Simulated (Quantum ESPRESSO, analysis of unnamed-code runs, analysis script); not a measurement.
Computed results, one entry a study. Some values are withheld and marked by numbers in brackets.

**V_O in Al2O3 (R-3c): levels and formation energies (Quantum ESPRESSO)**

The cell holds 79 atoms: 32 Al and 47 O. Its edges and angles: a = 10.400 Å, b = 10.400 Å, c = 10.400 Å, α = 55.4°, β = 55.4°, γ = 55.4°. It derives from Al2O3 (space group R-3c). Nearest the centre at fractional (0.625, 0.278, 0.472): Al2 at 2.19 Å, Al53 at 2.19 Å, Al52 at 2.19 Å, Al41 at 2.19 Å, O16 at 2.45 Å, O79 at 2.45 Å, O57 at 2.60 Å, O18 at 2.60 Å. The cell carries charge +2.

| Property | Result |
| --- | --- |
| method | Quantum ESPRESSO plane-wave DFT, PBEsol, GBRV 1.5 PBEsol potentials; relaxation of all atoms of a defect supercell at fixed charge in a uniform background (and 2 further levels or steps) |
| program | Quantum ESPRESSO 7.5 and analysis script |
| settings of one run | k points one point (1/4, 1/4, 1/4), cutoff 544.228 eV, 192 bands, potential files Al: al_pbesol_v1.uspp.F.UPF, O: o_pbesol_v1.2.uspp.F.UPF, valence Al: 3.0, O: 6.0 e, potential kinds Al: us, O: us, strain 0.0105 linear, eps taken at zero strain, pp set GBRV 1.5 PBEsol, ecut scale 0.9, cell from relaxed with Quantum ESPRESSO at this level in an earlier run |
| cost | 3 runs, 9.9 min in all on 4 MPI ranks of Arm Neoverse V1, shared host (the runs of this entry) |
| notes | The cell carries charge +2 in a uniform background. Keep in mind: one k-point off the zone centre stands for the whole zone; PBEsol makes the gap too small and tends to spread out bound carriers. |
| gap of the host | [1] |
| level (plus 2/plus 1) | 2.47 eV above the valence top |
| level (plus 1/0) | 2.84 eV above the valence top |
| formation energy at charge plus 2, Fermi level at the valence top, the exchanged atoms from their elements | 1.53 eV |
| formation energy at charge plus 1, Fermi level at the valence top, the exchanged atoms from their elements | 4.01 eV |
| formation energy at charge 0, Fermi level at the valence top, the exchanged atoms from their elements | 6.85 eV |

Q: Give the missing entries.

[1] gap of the host (Al2O3): 5.61 eV. With Quantum ESPRESSO, V_O has (+2/+1) at 2.47 and (+1/0) at 2.84 eV above the valence top, in a gap of 5.61 eV (charges 0 to +2 were run).

[Hosts, paths, dates, database ids (printed as entryN), source tags and the programs' standing remarks are cut or masked in the printed files.]
